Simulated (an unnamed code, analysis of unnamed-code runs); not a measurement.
**Capture and optical transitions at V_H in MgH2 (P4_2/mnm) (+1/0)**

How strongly does a change of charge at V_H couple to the lattice of MgH2 (P4_2/mnm)? We take a cell of 144 host atoms with 1 H taken out, with the states relaxed beforehand.

Method: plane-wave PAW DFT, PBEsol; two charge states of a defect supercell on the line between their minima, with what follows for optical transitions and capture, in the unnamed code.

This is a report of a sequence of runs, with most program output left out.

### 1. Set-up

The cell holds 143 atoms: 48 Mg and 95 H. Its edges and angles: a = 10.787 Å, b = 16.181 Å, c = 12.663 Å, α = 54.1°, β = 54.1°, γ = 71.9°. It derives from MgH2 (space group P4_2/mnm). Nearest the centre at fractional (0.473, 0.518, 0.625): Mg108 at 1.91 Å, Mg40 at 1.96 Å, Mg134 at 1.96 Å, H47 at 2.44 Å, H116 at 2.71 Å, H105 at 2.72 Å, H42 at 2.73 Å, H45 at 2.73 Å.

Known beforehand: the electronic dielectric constant, (4.16, 4.16, 4.21), and the static one, (11.89, 11.89, 8.50), from a response run on this crystal (DFPT, PBEsol) at that run's own cell.

The cell's shortest repeat is 10.8 Å.

Found beforehand by place-levels on the two relaxed states: the level (+1/0) lies 2.44 eV above the valence top of a gap of 3.47 eV (PBEsol).

### 2. Charge 0 at its own minimum

This point is the zero of the line: the relaxed structure of the state that holds the electron.

Contents of cc1.q0_M1.l0/input.yaml:

```yaml
crystal:
  lattice:
    - [0.0, 8.95437031, 6.0154814]
    - [13.43155546, 0.0, 9.0232221]
    - [8.95437031, 8.95437031, 0.0]
  atoms:
    - { symbol: Mg, position: [0.12563269992, 0.08319644877, 0.124440865] }
    - { symbol: Mg, position: [0.37520646732, 0.24999641882, 0.37461355169] }
[... 9 atom lines left out ...]
    - { symbol: H, position: [0.27746859997, 0.31497076681, 0.12403584807] }
[... 1 atom line left out ...]
    - { symbol: Mg, position: [0.37483066889, 0.25042077284, 0.87444461358] }
[... 9 atom lines left out ...]
    - { symbol: H, position: [0.27751602907, 0.31497594743, 0.62332692323] }
[... 1 atom line left out ...]
    - { symbol: Mg, position: [0.37639163709, 0.58280929372, 0.375204748] }
[... 11 atom lines left out ...]
    - { symbol: Mg, position: [0.37632461348, 0.5827899867, 0.87349386739] }
[... 1 atom line left out ...]
    - { symbol: Mg, position: [0.24915622714, 0.49878011746, 0.75096314489] }
[... 1 atom line left out ...]
    - { symbol: H, position: [0.2528505786, 0.49762321578, 0.59797254697] }
    - { symbol: H, position: [0.22176216874, 0.35077803176, 0.87672119287] }
[... 1 atom line left out ...]
    - { symbol: H, position: [0.25094525617, 0.49907517513, 0.90188185856] }
    - { symbol: H, position: [0.02734674307, 0.48152176026, 0.87384745454] }
    - { symbol: H, position: [0.2803969429, 0.64670123811, 0.62348958205] }
[... 6 atom lines left out ...]
    - { symbol: H, position: [0.22406812853, 0.68439468589, 0.37630331568] }
[... 5 atom lines left out ...]
    - { symbol: Mg, position: [0.12602019486, 0.74976275082, 0.6243374479] }
[... 5 atom lines left out ...]
    - { symbol: H, position: [0.22402173549, 0.68442349544, 0.87432090893] }
[... 28 atom lines left out ...]
    - { symbol: H, position: [0.77646797637, 0.31596393251, 0.62352755363] }
[... 1 atom line left out ...]
    - { symbol: Mg, position: [0.8752024695, 0.58371750085, 0.37426725801] }
    - { symbol: Mg, position: [0.50025877593, 0.33339356223, -0.00028422424] }
    - { symbol: Mg, position: [0.75050558594, 0.5001098884, 0.24920467078] }
[... 2 atom lines left out ...]
    - { symbol: H, position: [0.72319341453, 0.35155497191, 0.37603611311] }
[... 2 atom lines left out ...]
    - { symbol: H, position: [0.74764065637, 0.50188327693, 0.40176518854] }
    - { symbol: H, position: [0.52808472111, 0.48164084545, 0.37232360058] }
    - { symbol: H, position: [0.77822090396, 0.64860336731, 0.12277431257] }
    - { symbol: Mg, position: [0.62398367284, 0.41776485463, 0.6243978949] }
[... 1 atom line left out ...]
    - { symbol: Mg, position: [0.50033016041, 0.3333913227, 0.49935976062] }
    - { symbol: Mg, position: [0.75047446528, 0.50011753813, 0.7494947818] }
    - { symbol: H, position: [0.49976724295, 0.33388334843, 0.8471928159] }
    - { symbol: H, position: [0.74953971674, 0.50041444761, 0.5973080278] }
[... 2 atom lines left out ...]
    - { symbol: H, position: [0.49789821126, 0.33549757449, 0.65135659623] }
[... 1 atom line left out ...]
    - { symbol: H, position: [0.52804723111, 0.48160979281, 0.87454418464] }
    - { symbol: H, position: [0.77827153224, 0.64858192792, 0.62347379058] }
[... 4 atom lines left out ...]
    - { symbol: H, position: [0.50378519121, 0.66519546546, 0.34677103908] }
[... 1 atom line left out ...]
    - { symbol: H, position: [0.72462111208, 0.68571400628, 0.37412226048] }
[... 3 atom lines left out ...]
    - { symbol: H, position: [0.52837529829, 0.81543259649, 0.37294566588] }
[... 3 atom lines left out ...]
    - { symbol: Mg, position: [0.50245265505, 0.6675103929, 0.49778997795] }
[... 5 atom lines left out ...]
    - { symbol: H, position: [0.50211908356, 0.66657579615, 0.65070802817] }
[... 2 atom lines left out ...]
    - { symbol: H, position: [0.77786075121, 0.98184688484, 0.62342975782] }
  host:
    repeats: [2, 3, 2]
    atoms:
      - { symbol: Mg, position: [0.25, 0.25, 0.25] }
      - { symbol: Mg, position: [0.75, 0.75, 0.75] }
      # ... 10 more atoms of the perfect host
basis:
  ecutwfc: 420
  xc_grid: 2
hamiltonian:
  xc: pbesol
kpoints:
  mp_grid: { grid: [1, 1, 1] }
magnetization:
  spin_polarized: true
  initial_magnetization: 1
  spin_locking: { lock_magnetization: hard }
scf:
  occupations: { method: fermi_dirac, width: 0.01 }
  max_iter: 60
output:
  forces: true
  charged_corrections:
    epsilon: [4.16, 4.16, 4.21]
    static_epsilon: [11.89, 11.89, 8.5]
    defect_position: [0.472772, 0.518152, 0.625]
  eigenvalues: true
checkpoint:
  read: "../q0_M1.relax_smeared.run"
  write: "../cc1.q0_M1.l0.run"
  compress: false
  write_wavefunctions: false
  write_every: 100000
```

Command:

```console
$ dft run input.yaml --threads 4 --pin off --max-ram 7536MiB --backend cpu --events-out ev --progress --plain --runs-dir out
```

Run time: 15 s. Hardware: 4 threads of Intel Xeon Platinum 8259CL at 2.50GHz (Skylake/Cascade Lake), shared host; peak memory 3.4 GiB.

### 3. The two energy curves

To see how much energy the lattice takes up, both states are solved on one line of structures that joins their minima and runs past them.

Structures on the straight line R(λ) = R₀ + λ (R₁ − R₀), with the centre of mass held: λ = 0 is the minimum of charge 0, λ = 1 that of charge +1. Each run starts from a saved state.

One of them, charge +1, at λ = -0.4:

The input cc1.qp1.lm0.4/input.yaml repeats cc1.q0_M1.l0/input.yaml but for the atoms, which stand at λ = -0.4, and these sections:

```yaml
total_charge: 1
output:
  forces: true
  charged_corrections:
    epsilon: [4.16, 4.16, 4.21]
    static_epsilon: [11.89, 11.89, 8.5]
    defect_position: [0.472772, 0.518152, 0.625]
checkpoint:
  read: "../qp1.relax_smeared.run"
  write: "../cc1.qp1.lm0.4.run"
  compress: false
  write_wavefunctions: false
  write_every: 100000
```

Left out against it: magnetization.

Wall time 16 s (4 threads); peak memory 2.2 GiB; 58 s of CPU time.

One of them, charge 0, moment 1, at λ = -0.4:

The input cc1.q0_M1.lm0.4/input.yaml has the atoms of cc1.qp1.lm0.4/input.yaml; these sections differ:

```yaml
magnetization:
  spin_polarized: true
  initial_magnetization: 1
  spin_locking: { lock_magnetization: hard }
checkpoint:
  read: "../q0_M1.relax_smeared.run"
  write: "../cc1.q0_M1.lm0.4.run"
  compress: false
  write_wavefunctions: false
  write_every: 100000
```

Left out against it: total_charge.

The job ended after 38 s (4 threads; peak memory 3.5 GiB).

All points, each state counted from its own lowest energy (eV):

```tsv
λ	Q (amu½ Å)	charge +1	charge 0, moment 1
-0.4	-1.174	1.5516	0.1479
0	0.000	0.7849	0.0000
0.5	1.468	0.1934	0.1891
1	2.936	0.0000	0.6699
1.4	4.110	0.1229	1.1152 *
```

A star marks a point that may lie on another electronic state: levels at the Fermi energy are partly filled, the spin density has changed much against the state's minimum, or the energy drops under the curve of the other points.

The 10 points took 4.4 min together, 18 s each at the median.

On a common scale the upper curve is charge +1 with an electron at the conduction bottom, so its minimum is set 1.03 eV (gap less level) over that of charge 0.

### 4. Configuration-coordinate diagram

Each curve is fitted by a parabola E = ½ Ω² Q² through its own minimum; ħΩ is the phonon energy of the one effective mode and S = relaxation energy / ħΩ its Huang–Rhys factor.

Starred points are left out of the fits.

ΔQ = 2.936 amu½ Å, ΔR = 0.777 Å, so the mode's mass is 14.3 amu. Point groups read at 0.1 Å tolerance: 1 (lower state), 1 (upper state).

```tsv
state	ħΩ (meV)	relaxation energy (eV)	S	largest miss of the parabola (meV)
charge +1	27.7	0.785	28.36	5.0
charge 0, moment 1	25.7	0.670	26.07	39.0
```

The fit is rough: for the lower state it misses by up to 39 meV, the two points next to the minimum give ħΩ = 28 meV, and relaxation energy and ΔQ alone give 25 meV.

Move from the lower to the upper state's minimum by atom:

```tsv
atom	x (Å)	y (Å)	z (Å)	size
Mg108	-0.225	0.220	0.003	0.315
Mg134	0.180	-0.179	0.153	0.296
Mg40	0.175	-0.175	-0.153	0.291
H95	-0.132	0.126	0.005	0.183
H130	0.058	-0.058	0.155	0.175
H46	0.061	-0.057	-0.151	0.173
Mg39	-0.089	0.088	0.021	0.127
Mg87	-0.087	0.086	-0.021	0.124
H112	0.052	-0.081	0.075	0.122
H116	0.074	-0.046	0.074	0.114
H113	0.040	-0.062	-0.061	0.096
H105	0.059	-0.036	-0.061	0.092
```

### 5. Vertical changes of charge, corrected

In an optical transition the ions can't follow, so only the electrons screen the change of charge; place-levels corrects the end points with that in mind.

Contents of cc1.vertical.yaml:

```yaml
host:
  run: host.point.run
  levels_from: { run: edges.point.run }
states: [qp1.point.run, q0_M1.point.run]
geometry_from:
  qp1.point.run: qp1.relax_smeared.run
  q0_M1.point.run: q0_M1.relax_smeared.run
  host.point.run: host.relax.run
  cc1.qp1.l1.run: qp1.relax_smeared.run
  cc1.q0_M1.l0.run: q0_M1.relax_smeared.run
chemical_potentials:
  H:
    energy: -15.609288
    dataset: "<sha256 of the dataset>"
epsilon: [4.16, 4.16, 4.21]
static_epsilon: [11.89, 11.89, 8.5]
vertical:
  - { from: cc1.qp1.l1.run, to: cc1.q0_M1.l1.run, alignment: { sites: { defect_position: [0.472772, 0.518152, 0.625] } } }
  - { from: cc1.q0_M1.l0.run, to: cc1.qp1.l0.run, alignment: { sites: { defect_position: [0.472772, 0.518152, 0.625] } } }
```

Command:

```console
$ dft place-levels cc1.vertical.yaml -- --threads 4 --pin off --max-ram 7536MiB
```

It took 0.86 s on 4 threads.

Vertical changes of charge, corrected (eV). The first two columns give the cost with the electron taken from or given to that edge; the vertical level is the first column, with its sign turned where an electron leaves. One-particle levels count from the valence top, with their correction in brackets; a star marks one that the program finds not clear of the host's bands.

```tsv
charges	cost, electron at the valence top	cost, electron at the conduction bottom	correction	one-particle level, first charge	second charge
+1 to 0	3.35	-0.12	0.09	2.93 (-0.30)	3.89 (+0.48) *
0 to +1	-1.40	2.07	0.40	2.15 (+0.01)	0.84 (-0.81)
```

### 6. Orbitals for the electron–phonon coupling

The coupling needs overlaps of orbitals at neighbouring structures, which the program takes from norm-conserving runs with a tight threshold. They are made at the minimum of charge 0, the less charged state, and at four steps along the line, two short and two twice as long. The cutoff is set under the files' recommended 1143 eV to save time; its effect on the coupling is not tested here.

The input cc1.nc0/input.yaml has the atoms of cc1.q0_M1.l0/input.yaml; these sections differ:

```yaml
crystal:
  symmetry: { detect: false }
basis:
  xc_grid: 2
  ecutwfc: 820
hamiltonian:
  xc: pbesol
  pseudopotentials: { kind: nc }
scf:
  occupations: { method: fermi_dirac, width: 0.01 }
  max_iter: 120
  lower_state_search: "off"
  n_extra_bands: 86
  convergence: { dr2_threshold: "1.0e-12 eV" }
output:
  orbitals: { bands: [v30, c30], seedname: "../cc1.nc0" }
  eigenstates: { localisation: true }
checkpoint:
  write: "../cc1.nc0.run"
  compress: false
  write_wavefunctions: true
  write_every: 100000
```

Left out against it: crystal.host.

Command:

```console
$ dft run input.yaml --threads 4 --pin off --max-ram 7536MiB --backend cpu --events-out ev --progress --plain --runs-dir out
```

Elapsed: 89 s, on 4 threads; peak memory 6.3 GiB; 5.7 min of CPU time.

Levels next to the filling edge (bands from 0):

```tsv
spin	band	energy (eV)	occupation	spread over (atoms)
down	281	1.647	1.00	52.8
down	282	1.650	1.00	43.2
down	283	1.650	1.00	43.1
down	284	1.656	1.00	44.3
down	285	1.894	1.00	67.1
down	286	1.933	1.00	74.3
down	287	5.194	0.00	17.5
down	288	5.624	0.00	113.5
down	289	5.632	0.00	110.0
down	290	5.851	0.00	129.6
down	291	5.853	0.00	128.5
up	282	1.643	1.00	51.0
up	283	1.644	1.00	44.7
up	284	1.647	1.00	41.7
up	285	1.887	1.00	66.2
up	286	1.927	1.00	74.2
up	287	4.121	1.00	12.4
up	288	5.603	0.00	113.3
up	289	5.607	0.00	112.9
up	290	5.829	0.00	132.9
up	291	5.829	0.00	132.9
up	292	6.267	0.00	118.3
```

The displaced runs:

```tsv
Q (amu½ Å)	outcome	energy less the first (meV)	time
-0.2794	converged	7.86	83 s
-0.1397	converged	1.92	81 s
0.1397	converged	1.97	87 s
0.2794	converged	7.69	85 s
```

### 7. The coupling

The slope of the matrix element between the defect level and the band-edge states, along the line, is the coupling that drives capture.

Contents of cc1.yaml:

```yaml
reference: cc1.nc0.orbitals
displaced: [cc1.nc1.orbitals, cc1.nc2.orbitals, cc1.nc3.orbitals, cc1.nc4.orbitals]
states: [v8, c8]
```

Command:

```console
$ dft overlap-orbitals cc1.yaml
```

The job ended after 1.2 s (4 threads).

W = d⟨defect|H|band⟩/dQ in eV amu⁻½ Å⁻¹, root mean square over the states named: the first spread-out states under and over the defect level, with partners within 0.06 eV, five at most; they need not be the host's band edges:

```tsv
carrier	spin	defect level	edge states	|W|	|W| with the projectors' correction	fit error	slope of the defect level (same unit)
hole	up	v1	v2 v3	0.0167	0.0164	3.4e-5	0.531
electron	up	v1	c1 c2	0.0237	0.0245	1.8e-5	0.531
```

The largest couplings of the defect level to single states of the window: c2 (+1.49 eV) 0.035, v3 (-2.23 eV) 0.023, c6 (+2.15 eV) 0.013, c8 (+2.55 eV) 0.012, v8 (-2.50 eV) 0.011.

(Continued in part 2 of 2.)

[Logs are printed without paths, hosts, clocks, repeated set-up lines and the standing remarks that a program may print on its own settings, such as how far it seeks lower states.]

[Hosts, paths, dates, database ids (printed as entryN), source tags and the programs' standing remarks are cut or masked in the printed files.]

[For some hosts the program warned that the k-mesh of the response run may be too coarse for force constants and the static dielectric constant; such warnings are not shown here.]
